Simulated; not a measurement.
# U and J of Co in CoTe2 (Mattagamite) from cRPA, part 2 of 2

Wanted: U, U′ and J for a model of CoTe2 (Mattagamite), with the screening inside the target bands removed.

PBEsol, without spin polarisation; plane waves, no spin–orbit coupling.

So far. Step 3 (Target: d shell with ligand p, bands v17 to c5 (loose …): On average 44 % of these bands' weight lies on the d shell and 49 % on ligand p.

The database entry behind the starting cell is an old determination (1938), so it need not match the best structure at ambient conditions.

### 4. Target: d shell with ligand p, bands v17 to c5 (sum over bands, screening cutoff 68 eV, 40 empty bands)

With the ligand bands in the model the orbitals are more compact and transitions between ligand and shell no longer screen. The screening is summed over a limited number of empty bands, which is cheaper and leaves a tail out.

Contents of input.yaml:

```yaml
crystal:
  lattice:
    - [5.301, 0.0, 0.0]
    - [0.0, 6.298, 0.0]
    - [0.0, 0.0, 3.882]
  atoms:
    - { symbol: Co, position: [0.0, 0.0, 0.0] }
    - { symbol: Co, position: [0.5, 0.5, 0.5] }
    - { symbol: Te, position: [0.22, 0.36, 0.0] }
    - { symbol: Te, position: [0.28, 0.86, 0.5] }
    - { symbol: Te, position: [0.78, 0.64, 0.0] }
    - { symbol: Te, position: [0.72, 0.14, 0.5] }
kpoints:
  mp_grid: { grid: [3, 3, 4] }
hamiltonian:
  xc: pbesol
scf:
  occupations: { method: fermi_dirac, width: 0.1 }
  n_extra_bands: 24
output:
  eigenvalues: true
  crpa:
    kmesh: [3, 3, 4]
    target_bands: [v17, c5]
    projections: [{ species: Co, l: d }, { species: Te, l: p }]
    accuracy: sum_over_states
    n_empty_bands: 40
    ecut_chi: 68
magnetization:
  spin_polarized: false
```

The run is started by

```
dft run input.yaml --threads 4 --pin off --max-ram 8192MiB --backend cpu --events-out ev --progress --plain --runs-dir out
```

Numbers of over 12 decimals in the logs are rounded to 6 here.

Output:

```text
[...]
Crystal: 6 atoms, lattice volume = 129.603 Å³
Basis set: ecut = 420 eV, 2557 PW (Γ)
Bands: 73, of which v1, the nominal top of the filled ones, is band 49 counted from 1 (48 counted from 0)
Symmetry: 8 space group operations
[...]
k-points: 12 of 36
[...]
screened: U = 3.7043 eV, U' = 2.9384 eV, J = 0.3819 eV
      bare: V = 9.6019 eV, V' = 8.5043 eV, J = 0.5498 eV
    Site 4, 5P, 3 of 3 p orbitals (Wannier functions 17, 18, 19; wannier90's mr 1, 2, 3):
      screened: U = 3.7043 eV, U' = 2.9384 eV, J = 0.3819 eV
      bare: V = 9.6019 eV, V' = 8.5043 eV, J = 0.5498 eV
    Site 5, 5P, 3 of 3 p orbitals (Wannier functions 20, 21, 22; wannier90's mr 1, 2, 3):
      screened: U = 3.7043 eV, U' = 2.9384 eV, J = 0.3819 eV
      bare: V = 9.6019 eV, V' = 8.5043 eV, J = 0.5498 eV
[...]
[key lines of the parts left out:]
SCF converged after 9 iterations
Free energy (F): -37793.393190 eV
Fermi energy:    13.393335 eV
```

It took 3.1 min on 4 threads of Arm Neoverse V1, shared host; peak memory 1 GiB; 12 min of CPU time.

On average 44 % of these bands' weight lies on the d shell and 49 % on ligand p.

crpa.toml, one line in 2:

```text
format = "dft-crpa/5"
gauge = "projected_orbitals"
channels = "unpolarised"
n_wann = 22
coulomb_singularity = "probe_charge" # how the value at q + G = 0 is made
n_bands_solved = 94 # n_bands and the guard bands above it
ecut_chi_ev = 68.0 # of the sum over states
n_g_chi_max = 175 # of the sum over states
window_electrons = 33.99999999999999
head_ev = 0.6672087140965935 # what the value at q + G = 0 adds to the screened u_ev, u_prime_ev and u_bar_ev
accuracy = "sum_over_states" # no bound
[[shells]]
l = "d"
wannier_functions = [1, 2, 3, 4, 5] # counted from 1, as the tensor files' indices are

u_ev = 6.906445051669652
j_ev = 0.678693967641202
[shells.bare]
v_prime_ev = 21.496941501874925

site = 1 # counted from 0, as a deck's `site` is
label = "3D" # of the pseudo-atomic shell
mr = [1, 2, 3, 4, 5] # each function's real harmonic by wannier90's number, 1 to 2l+1, in the order of wannier_functions
[shells.screened]
u_prime_ev = 5.550686885828521

v_ev = 23.065439683370315
j_ev = 0.7847980366911975
[[shells]]
l = "p"
wannier_functions = [11, 12, 13] # counted from 1, as the tensor files' indices are

u_ev = 3.704343268364466
j_ev = 0.3818589266244434
[shells.bare]
v_prime_ev = 8.504267935165513

site = 3 # counted from 0, as a deck's `site` is
label = "5P" # of the pseudo-atomic shell
mr = [1, 2, 3] # each function's real harmonic by wannier90's number, 1 to 2l+1, in the order of wannier_functions
[shells.screened]
u_prime_ev = 2.9383931468592315

v_ev = 9.601859126372036
j_ev = 0.5498332284766199
[[shells]]
l = "p"
wannier_functions = [17, 18, 19] # counted from 1, as the tensor files' indices are

u_ev = 3.7043432683644664
j_ev = 0.3818589266244432
[shells.bare]
v_prime_ev = 8.504267935165513

site = 5 # counted from 0, as a deck's `site` is
label = "5P" # of the pseudo-atomic shell
mr = [1, 2, 3] # each function's real harmonic by wannier90's number, 1 to 2l+1, in the order of wannier_functions
[shells.screened]
u_prime_ev = 2.938393146859229

v_ev = 9.601859126372036
j_ev = 0.54983322847662
```

```
shell  U (eV)  U′ (eV)  J (eV)  bare U (eV)  bare J (eV)
Co1 d    6.91     5.55    0.68        23.07         0.78
Co2 d    6.91     5.55    0.68        23.07         0.78
Te3 p    3.70     2.94    0.38         9.60         0.55
Te4 p    3.70     2.94    0.38         9.60         0.55
Te5 p    3.70     2.94    0.38         9.60         0.55
Te6 p    3.70     2.94    0.38         9.60         0.55
```

### 5. Target: tried as d shell with ligand p, bands v17 to c5 (loose bound, smooth pair densities)

This window is tried by its count of bands; whether the orbitals span it shows in the run. The screening is solved for all empty bands at once, to a loose bound. Pair densities without the part inside the atoms miss short-range charge.

Changes to input.yaml since step 4:

```diff
@@ -25,5 +25,4 @@
     projections: [{ species: Co, l: d }, { species: Te, l: p }]
-    accuracy: sum_over_states
-    n_empty_bands: 40
-    ecut_chi: 68
+    accuracy: low
+    pair_densities: pseudo
 magnetization:
```

Output:

```text
scf.n_extra_bands = 24 over 49 filled bands (N_el = 98.0): the run solves 73 bands
Engine: dft, aarch64-unknown-linux-gnu
Pseudopotentials: kind: paw
Pseudopotential: Co, paw, valence charge 17, recommended cutoff 420 eV (normal), Co.paw
Pseudopotential: Te, paw, valence charge 16, recommended cutoff 420 eV (normal), Te.paw
Functional definition: PBEsol
  exchange = pbesol_x
  correlation = pbesol_c
Crystal: 6 atoms, lattice volume = 129.603 Å³
Basis set: ecut = 420 eV, 2557 PW (Γ)
[...]
SCF 1 converged in 9 iterations: F = -37793.393190 eV  dr2 = 1.23e-8
[...]
NSCF: frozen V_eff on 12 k-points
NSCF: frozen V_eff on 36 k-points
cRPA screening: q 1/36
cRPA screening: q 2/36
cRPA screening: q 4/36 (q-point 3)
cRPA screening: q 5/36
cRPA screening: q 7/36 (q-point 6)
cRPA screening: q 9/36 (q-point 7)
cRPA screening: q 11/36 (q-point 8)
cRPA screening: q 13/36
cRPA screening: q 15/36 (q-point 14)
cRPA screening: q 17/36 (q-point 15)
cRPA screening: q 19/36 (q-point 16)
cRPA screening: q 21/36 (q-point 17)
cRPA screening: q 23/36 (q-point 18)
cRPA screening: q 25/36 (q-point 19)
cRPA screening: q 27/36 (q-point 20)
```

The job ended after 25 min (4 threads; peak memory 1.4 GiB).

The run was stopped unfinished when the time set aside for it ran out, so what it printed is not taken as a result.

### 6. All models together

| target | settings | U(Co) (eV) | J (eV) | U over bare U | CPU time |
| --- | --- | --- | --- | --- | --- |
| d shell with ligand p | loose bound | 6.38 | 0.63 | 0.28 | 71 min |
| d shell with ligand p | sum over bands, screening cutoff 68 eV, 40 empty bands | 6.91 | 0.68 | 0.30 | 12 min |

### 7. Results

```yaml
u_co_d_shell_with_ligand_p: 6.38 eV
j_co_d_shell_with_ligand_p: 0.632 eV
```

**Reading.** For Co in CoTe2 (Mattagamite) the d shell with ligand p model has U = 6.38 eV and J = 0.63 eV. In the d shell with ligand p model screening cuts U from 23.1 to 6.38 eV, while J keeps 81 % of its bare value, since exchange moves no net charge and is hard to screen. The plain sum over bands gives 6.91 eV, +8 % from the bounded value, at 0.17 times its CPU time. The open shell is treated without spin polarisation, as is usual for a model's starting point; a magnetic state would screen otherwise. The values are static and belong to projected orbitals on a coarse mesh, with which they are not converged; they are not the U of linear response.

[Logs and program files are shortened in this print: banners, set-up blocks, solver, clock and traceback lines can be left out without a mark of their own.]

[Logs are printed without paths, hosts, clocks, repeated set-up lines and the standing remarks that a program may print on its own settings, such as how far it seeks lower states.]

[Hosts, paths, dates, database ids (printed as entryN), source tags and the programs' standing remarks are cut or masked in the printed files.]

[Where a cell is said to come from a database of computed structures, the database is the Materials Project.]
